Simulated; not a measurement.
# Preparing LaVO4 (I4_1/amd) as a host crystal

Aim: the runs on the perfect crystal LaVO4 (I4_1/amd) that a defect calculation needs first.

Method: plane-wave PAW DFT, PBEsol; relaxation of the host's cell and atoms; PAW set soft_1, in the first sound run; inputs show where later runs differ.

## Step 1: The starting structure

Symmetry: I4_1/amd, No. 141, tetragonal system. The conventional cell has a = 7.462 Å, b = 7.462 Å, c = 6.552 Å, α = 90.00°, β = 90.00°, γ = 90.00°. La has 8 O at 2.47 to 2.55 Å nearest. Nearest to V lie 4 O at 1.72 Å. Nearest to O lie 1 V at 1.72 Å and 2 La at 2.47 to 2.55 Å. Farther neighbours and most contacts between anions are not listed.

## Step 2: Host cell relaxation

Lattice and positions are set free, within the symmetry that the program keeps.

File cell/input.yaml:

```yaml
crystal:
  lattice:
    - [-3.730974, 3.730974, 3.2759337]
    - [3.730974, -3.730974, 3.2759337]
    - [3.730974, 3.730974, -3.2759337]
  atoms:
    - { symbol: La, position: [0.0, 0.0, 0.0] }
    - { symbol: La, position: [0.75, 0.25, 0.5] }
    - { symbol: V, position: [0.25, 0.75, 0.5] }
    - { symbol: V, position: [0.5, 0.5, 0.0] }
    - { symbol: O, position: [0.51039817, 0.33273816, 0.17766] }
    - { symbol: O, position: [0.08273816, 0.40507816, 0.32234] }
    - { symbol: O, position: [0.08273816, 0.76039817, 0.67766] }
    - { symbol: O, position: [0.15507816, 0.33273816, 0.82234] }
    - { symbol: O, position: [0.66726184, 0.84492184, 0.17766] }
    - { symbol: O, position: [0.23960183, 0.91726184, 0.32234] }
    - { symbol: O, position: [0.59492184, 0.91726184, 0.67766] }
    - { symbol: O, position: [0.66726184, 0.48960183, 0.82234] }
basis:
  ecutwfc: 420
  xc_grid: 2
hamiltonian:
  xc: pbesol
  pseudopotentials: { kind: paw, paw: { folder: soft_1 }, xc_functional: pbe }
kpoints:
  mp_grid: { grid: [6, 6, 6] }
scf:
  occupations: { method: fixed }
  max_iter: 100
relax:
  f_tol: 0.005
  max_steps: 60
  cell: {}
output:
  forces: true
  stress: true
checkpoint:
  write: "../cell.run"
  compress: false
  write_wavefunctions: false
  write_every: 100000
```

Started as:

```console
$ dft run input.yaml --threads 8 --pin off --max-ram 17899MiB --backend cpu --events-out ev --progress --plain --runs-dir out
```

Numbers of over 12 decimals in the logs are rounded to 6 here.

What it wrote:

```text
[... repeated set-up lines and file paths are left out, and long positions are rounded to six places ...]
Engine: dft, x86_64-unknown-linux-gnu
Pseudopotentials: kind: paw
Pseudopotential: La, paw, valence charge 11, recommended cutoff 420 eV (normal), soft_1/La.paw
Pseudopotential: V, paw, valence charge 13, recommended cutoff 420 eV (normal), soft_1/V.paw
Pseudopotential: O, paw, valence charge 6, recommended cutoff 420 eV (normal), soft_1/O.paw
Functional definition: PBEsol
  exchange = pbesol_x
  correlation = pbesol_c
Crystal: 12 atoms, lattice volume = 182.406 Å³
Basis set: ecut = 420 eV, 3571 PW (Γ), exchange–correlation on 90×90×90 points (8 copies of the dense FFT grid, shifted against one another)
Bands: 60, of which v1, the nominal top of the filled ones, is band 48 counted from 1 (47 counted from 0)
Symmetry: 16 space group operations
Space group: I41/amd (ITA 141), of the structure as read, at distance tolerance 5.7e-5 Å
k-points: 30 of 216
Non-local potential: La, projectors of the file, l = 0: 3, l = 1: 2, l = 2: 2, l = 3: 3
Non-local potential: V, projectors of the file, l = 0: 3, l = 1: 2, l = 2: 3, l = 3: 1
Non-local potential: O, projectors of the file, l = 0: 2, l = 1: 2, l = 2: 1
PAW form: soft (Blöchl's): semilocal exchange-correlation on the pseudo side does not see the compensation charge
PAW frozen core: La, regenerated for the run's functional, and the local potential with it (the file was generated under x = pbe(κ = 0.804, μ = 0.219515), c = pbe(β = 0.066725))
PAW frozen core: V, regenerated for the run's functional, and the local potential with it (the file was generated under x = pbe(κ = 0.804, μ = 0.219515), c = pbe(β = 0.066725))
PAW frozen core: O, regenerated for the run's functional, and the local potential with it (the file was generated under x = pbe(κ = 0.804, μ = 0.219515), c = pbe(β = 0.066725))
PAW one-centre angular grid: La, 590 points (default); XC on 64 Gauss nodes
PAW one-centre angular grid: V, 590 points (default); XC on 64 Gauss nodes
PAW one-centre angular grid: O, 110 points (default); XC on 64 Gauss nodes
Initial density: superposition of atomic densities (chi_scale 0.1, normalization cell, long waves kept (reshape's long-wave potential 0.01 eV rms))
Initial wavefunctions: pseudopotential atomic-orbital guess
Functional: x = pbesol(κ = 0.804, μ = 0.123457), c = pbesol(β = 0.046)
SCF iter   1: F=—  HF=-22598.304393 eV  |F-HF|=—  |Δ(HF+E_count)|=         —  Δρ=4.85e-2  dr2=5.87e0  ethr=3.10e-3  ⟨swp⟩=3.1  Hψ=5337  notcnv=0  defer=200
preconditioner: auto → Resta (q_TF=auto, 2.451 Å⁻¹)  ε∞=6.6  [insulator: Δε(μ)=2.648 eV  Ē_g=10.103 eV  n_scr=46 (ndim 8)  ℏωp=24.0 eV  f_vac=0.000  ε∞_Penn≈6.6]
SCF iter   2: F=—  HF=-22597.291730 eV  |F-HF|=—  |Δ(HF+E_count)|=    1.01e0  Δρ=2.70e-2  dr2=2.05e0  ethr=3.10e-3  ⟨swp⟩=3.4  Hψ=3290  notcnv=0  defer=251
SCF iter   3: F=—  HF=-22596.936278 eV  |F-HF|=—  |Δ(HF+E_count)|=   3.55e-1  Δρ=2.29e-2  dr2=9.26e-1  ethr=2.13e-3  ⟨swp⟩=3.8  Hψ=3036  notcnv=0  defer=124
automatic band count: iteration 3 solves 56 bands in place of 60: the levels show a gap, and the empty bands left out lie too high to hold charge; the band table lists the bands solved (type scf.n_extra_bands for more)
SCF iter   4: F=—  HF=-22596.881576 eV  |F-HF|=—  |Δ(HF+E_count)|=   5.47e-2  Δρ=1.72e-2  dr2=7.29e-1  ethr=9.65e-4  ⟨swp⟩=3.0  Hψ=2739  notcnv=0  defer=149
SCF iter   5: F=—  HF=-22596.800371 eV  |F-HF|=—  |Δ(HF+E_count)|=   8.12e-2  Δρ=3.91e-3  dr2=4.50e-2  ethr=7.59e-4  ⟨swp⟩=3.0  Hψ=2583  notcnv=0  defer=150
SCF iter   6: F=—  HF=-22596.814132 eV  |F-HF|=—  |Δ(HF+E_count)|=   1.38e-2  Δρ=1.10e-3  dr2=2.63e-3  ethr=4.69e-5  ⟨swp⟩=3.1  Hψ=2413  notcnv=0  defer=180
SCF iter   7: F=—  HF=-22596.817848 eV  |F-HF|=—  |Δ(HF+E_count)|=   3.72e-3  Δρ=4.09e-4  dr2=4.80e-4  ethr=2.74e-6  ⟨swp⟩=2.0  Hψ=2475  notcnv=0  defer=180
SCF iter   8: F=—  HF=-22596.818168 eV  |F-HF|=—  |Δ(HF+E_count)|=   3.21e-4  Δρ=1.13e-4  dr2=2.84e-5  ethr=5.00e-7  ⟨swp⟩=2.1  Hψ=2435  notcnv=0  defer=180
SCF iter   9: F=—  HF=-22596.818317 eV  |F-HF|=—  |Δ(HF+E_count)|=   1.49e-4  Δρ=1.75e-5  dr2=7.85e-7  ethr=2.96e-8  ⟨swp⟩=2.0  Hψ=2558  notcnv=0  defer=143
SCF iter  10: F=—  HF=-22596.818318 eV  |F-HF|=—  |Δ(HF+E_count)|=   8.53e-7  Δρ=1.26e-5  dr2=3.77e-7  ethr=8.18e-10  ⟨swp⟩=2.0  Hψ=2635  notcnv=0  defer=145
SCF iter  11: F=-22596.818318 eV  HF=-22596.818318 eV  |F-HF|=3.07e-9  |Δ(HF+E_count)|=   1.05e-8  Δρ=1.53e-6  dr2=5.54e-9  ethr=1.04e-10  ⟨swp⟩=3.0  Hψ=6454  notcnv=0
SCF 1 converged in 11 iterations: F = -22596.818318 eV  dr2 = 5.54e-9
  greatest PAW one-centre occupation: 1.000 electrons in one spin orbital (limit 2), on the V atom at site 3 (counted from 0), in its partial waves of l = 0
relax step   1: F+E_penalty+E_count = -22596.81831832 eV  Δ(F+E_penalty+E_count) = +0.000e0 eV  max|allowed force component| = 1.752e-1 eV/Å  Δτ_max = 0.0000 Å  P = -2.716 GPa  Ω = 182.406 Å³  (11 SCF iters, dr2 threshold 1.00e-7 eV, accepted)
[... the SCF cycles and remarks between the steps are left out from here to the last step ...]
relax step   2: F+E_penalty+E_count = -22596.80340467 eV  Δ(F+E_penalty+E_count) = +1.491e-2 eV  max|allowed force component| = 2.923e-1 eV/Å  Δτ_max = 0.0209 Å  P = +2.202 GPa  Ω = 175.413 Å³  energy of the carried Pulay correction = +1.664e-2 eV  (7 SCF iters, dr2 threshold 1.20e-6 eV, rejected (line search))
relax step   3: F+E_penalty+E_count = -22596.85505847 eV  Δ(F+E_penalty+E_count) = -3.674e-2 eV  max|allowed force component| = 2.632e-2 eV/Å  Δτ_max = 0.0043 Å  P = -0.154 GPa  Ω = 179.313 Å³  energy of the carried Pulay correction = +7.282e-3 eV  (10 SCF iters, accepted)
relax step   4: F+E_penalty+E_count = -22596.85563290 eV  Δ(F+E_penalty+E_count) = -5.744e-4 eV  max|allowed force component| = 8.063e-3 eV/Å  Δτ_max = 0.0003 Å  P = +0.018 GPa  Ω = 179.207 Å³  energy of the carried Pulay correction = +7.533e-3 eV  (5 SCF iters, dr2 threshold 3.95e-7 eV, accepted)
relax step   5: F+E_penalty+E_count = -22596.85546159 eV  Δ(F+E_penalty+E_count) = +1.713e-4 eV  max|allowed force component| = 1.155e-3 eV/Å  Δτ_max = 0.0010 Å  P = +0.000 GPa  Ω = 179.298 Å³  energy of the carried Pulay correction = +7.319e-3 eV  (6 SCF iters, dr2 threshold 4.06e-9 eV, accepted)
relax step   6: F+E_penalty+E_count = -22596.84860095 eV  Δ(F+E_penalty+E_count) = +6.861e-3 eV  max|allowed force component| = 1.411e-3 eV/Å  Δτ_max = 0.0000 Å  P = -0.064 GPa  Ω = 179.298 Å³  stress off target by 8.86e-2 GPa  SCF on the basis re-selected at this cell (its energy is not comparable with the rows above)  (6 SCF iters)
relax step   7: F+E_penalty+E_count = -22596.84885144 eV  Δ(F+E_penalty+E_count) = -2.505e-4 eV  max|allowed force component| = 3.090e-5 eV/Å  Δτ_max = 0.0003 Å  P = -0.001 GPa  Ω = 179.202 Å³  energy of the carried Pulay correction = +2.288e-4 eV  (6 SCF iters, dr2 threshold 1.96e-8 eV, accepted)
iter 1 solved again at ethr=1.11e-7 eV; its pass at ethr=3.10e-3 eV (dr2=1.07e-4 eV) is discarded
SCF iter   1: F=—  HF=-22596.848436 eV  |F-HF|=—  |Δ(HF+E_count)|=         —  Δρ=4.25e-6  dr2=6.40e-9  ethr=1.11e-7  ⟨swp⟩=3.3  Hψ=10321  notcnv=0  defer=300
eigensolver tolerance schedule: the retry pair's looser diagonalisation over-reported the residual by 16689.51 of it (diagonalisation noise at 1.49 of the residual, at the tolerance the schedule requests for it); [...]
SCF iter   2: F=—  HF=-22596.848572 eV  |F-HF|=—  |Δ(HF+E_count)|=   1.36e-4  Δρ=2.11e-6  dr2=2.35e-9  ethr=6.66e-12  ⟨swp⟩=3.2  Hψ=4428  notcnv=0  defer=291
SCF iter   3: F=—  HF=-22596.848572 eV  |F-HF|=—  |Δ(HF+E_count)|=   3.23e-9  Δρ=7.82e-7  dr2=1.03e-9  ethr=2.45e-12  ⟨swp⟩=2.0  Hψ=2231  notcnv=0  defer=291
SCF iter   4: F=—  HF=-22596.848572 eV  |F-HF|=—  |Δ(HF+E_count)|=  4.87e-10  Δρ=8.65e-7  dr2=1.57e-9  ethr=1.08e-12  ⟨swp⟩=2.0  Hψ=2895  notcnv=0  defer=291
SCF iter   5: F=—  HF=-22596.848572 eV  |F-HF|=—  |Δ(HF+E_count)|=  8.73e-11  Δρ=3.01e-7  dr2=2.08e-10  ethr=1.08e-12  ⟨swp⟩=2.0  Hψ=1921  notcnv=0  defer=291
SCF iter   6: F=-22596.848572 eV  HF=-22596.848572 eV  |F-HF|=7.28e-12  |Δ(HF+E_count)|=  7.28e-11  Δρ=1.02e-7  dr2=2.57e-11  ethr=1.00e-12  ⟨swp⟩=4.0  Hψ=5455  notcnv=0
SCF 8 converged in 6 iterations: F = -22596.848572 eV  dr2 = 2.57e-11
relax step   8: F+E_penalty+E_count = -22596.84857200 eV  Δ(F+E_penalty+E_count) = +2.794e-4 eV  max|allowed force component| = 2.974e-5 eV/Å  Δτ_max = 0.0000 Å  P = -0.002 GPa  Ω = 179.202 Å³  stress off target by 2.43e-3 GPa  SCF on the basis re-selected at this cell (its energy is not comparable with the rows above)  (6 SCF iters)
basis re-selected at this cell: Δ(F+E_penalty+E_count) = +2.794e-4 eV, ΔP = -0.001 GPa vs the last step (what re-selecting the basis moved, of the pressure what is left beyond the Pulay correction that the steps carried, after the strain that the cell walked [...]
SCF converged after 6 iterations
Free energy (F): -22596.848572 eV
Harris-Foulkes:  -22596.848572 eV  (|F-HF|=7.28e-12)
Internal energy: -22596.848572 eV  (E = F + TS)
E sigma→0 (E₀):  -22596.848572 eV
Fermi energy:    5.892049 eV
--- Per-component energies (eV) ---
  E_band       = -749.770258
  E_kinetic    = 2302.369562
  E_local      = -7437.681999  (includes V_loc(G=0)·N_el)
  E_nonlocal   = 758.549625
  E_hartree    = 2921.683809
  E_xc         = -1077.037131
  E_vxc        = -1303.907142  (∫ρ·V_xc dr)
  E_paw        = -14106.600985  (= ΣΔE_a)
  E_vpaw       = -912.476640  (= ΣTr[D̂ρ^β])
  E_aug_tail   = 0.008595  (compensation charges beyond the density's cutoff)
  E_ewald      = -5959.059784
  E_core_change = 0.919734  (= ΣΔE_core)
  E_smearing   = -0.000000  (= −TS)
  E_closure    = -0.000000  (closes the sum)
  Σ components = -22596.848572   (vs F -22596.848572, Δ=0.00e0)
--- Forces (eV/Å), atoms counted from 1 ---
  atom   1  La     0.00000000    -0.00000000     0.00000000
  atom   2  La     0.00000000     0.00000000     0.00000000
  atom   3  V      0.00000000    -0.00000000     0.00000000
  atom   4  V      0.00000000    -0.00000000     0.00000000
  atom   5  O     -0.00000000    -0.00001381     0.00002974
  atom   6  O      0.00001381    -0.00000000     0.00002974
  atom   7  O     -0.00001381    -0.00000000     0.00002974
  atom   8  O      0.00000000     0.00001381     0.00002974
  atom   9  O     -0.00001381    -0.00000000    -0.00002974
  atom  10  O      0.00000000     0.00001381    -0.00002974
  atom  11  O     -0.00000000    -0.00001381    -0.00002974
  atom  12  O      0.00001381    -0.00000000    -0.00002974
  max |Σ_I F_I| component: 3.66e-18 eV/Å
--- Stress (GPa, compression-positive) ---
       -0.002376       0.000000       0.000000
        0.000000      -0.002376      -0.000000
        0.000000       0.000000      -0.002431
  P = ⅓ Tr σ = -0.0024 GPa (-0.024 kbar)
--- Relaxed structure (6 steps of the walk, 5 accepted, 2 SCFs on fresh bases) ---
  F+E_penalty+E_count = -22596.84857200 eV   max|allowed force component| = 2.974e-5 eV/Å   (the final SCF, on the basis selected at the relaxed cell)
  cell:  # Å, volume = 179.2019 Å³
    - [-3.716196, 3.716196, 3.244035]
    - [3.716196, -3.716196, 3.244035]
    - [3.716196, 3.716196, -3.244035]
  atoms:
    - { symbol: La, position: [0, 0, 0] }
    - { symbol: La, position: [0.75, 0.250000, 0.5] }
    - { symbol: V, position: [0.250000, 0.75, 0.5] }
    - { symbol: V, position: [0.500000, 0.500000, 0] }
    - { symbol: O, position: [0.509511, 0.332026, 0.177485] }
    - { symbol: O, position: [0.082026, 0.404540, 0.322515] }
    - { symbol: O, position: [0.082026, 0.759511, 0.677485] }
    - { symbol: O, position: [0.154540, 0.332026, 0.822515] }
    - { symbol: O, position: [0.667974, 0.845460, 0.177485] }
    - { symbol: O, position: [0.240489, 0.917974, 0.322515] }
    - { symbol: O, position: [0.595460, 0.917974, 0.677485] }
    - { symbol: O, position: [0.667974, 0.490489, 0.822515] }
```

Run time: 18 s. Hardware: 8 threads of AMD EPYC 7B13 (Zen 3), shared host; peak memory 1.1 GiB; 2 min of CPU time.

Step by step:

```
step  energy less that of the first step (eV)  largest force component (eV/Å)  pressure (GPa)  volume (Å³)
   1                                   0.0000                          0.1752           -2.72       182.41
   2                                   0.0149                          0.2923            2.20       175.41
   3                                  -0.0367                          0.0263           -0.15       179.31
   4                                  -0.0373                          0.0081            0.02       179.21
   5                                  -0.0371                          0.0012            0.00       179.30
   6                                  -0.0303                          0.0014           -0.06       179.30
   7                                  -0.0305                          0.0000            0.00       179.20
  8*                                  -0.0303                          0.0000            0.00       179.20
```

Relaxation steps marked * repeat the geometry before them on a plane-wave basis chosen anew for their cell, so energy and pressure can jump there. The log counts 2 steps on a newly chosen plane-wave basis, not all of them marked here; energy and pressure can jump at such steps. Relaxation step 2 was tried and not accepted.

The run keeps the 16 symmetry operations that it works with, so distortions that break them were not tested.

```
conventional cell, symmetrised  before  after  change
                         a (Å)   7.462  7.432  -0.4 %
                         b (Å)   7.462  7.432  -0.4 %
                         c (Å)   6.552  6.488  -1.0 %
              volume (Å³/atom)   15.20  14.93  -1.8 %
```

Numbers from this step:

```yaml
pressure: -0.002394 GPa
```

The relaxation ends with a largest force component of 3.0e-5 eV/Å and a pressure of 0.00 GPa.

[end of part 1 of 3]

[Logs are printed without paths, hosts, clocks, repeated set-up lines and the standing remarks that a program may print on its own settings, such as how far it seeks lower states.]

[Hosts, paths, dates, database ids (printed as entryN), source tags and the programs' standing remarks are cut or masked in the printed files.]

[Runs of the host that timed out are not shown.]

[For some hosts the program warned that the k-mesh of the response run may be too coarse for force constants and the static dielectric constant; such warnings are not always shown.]
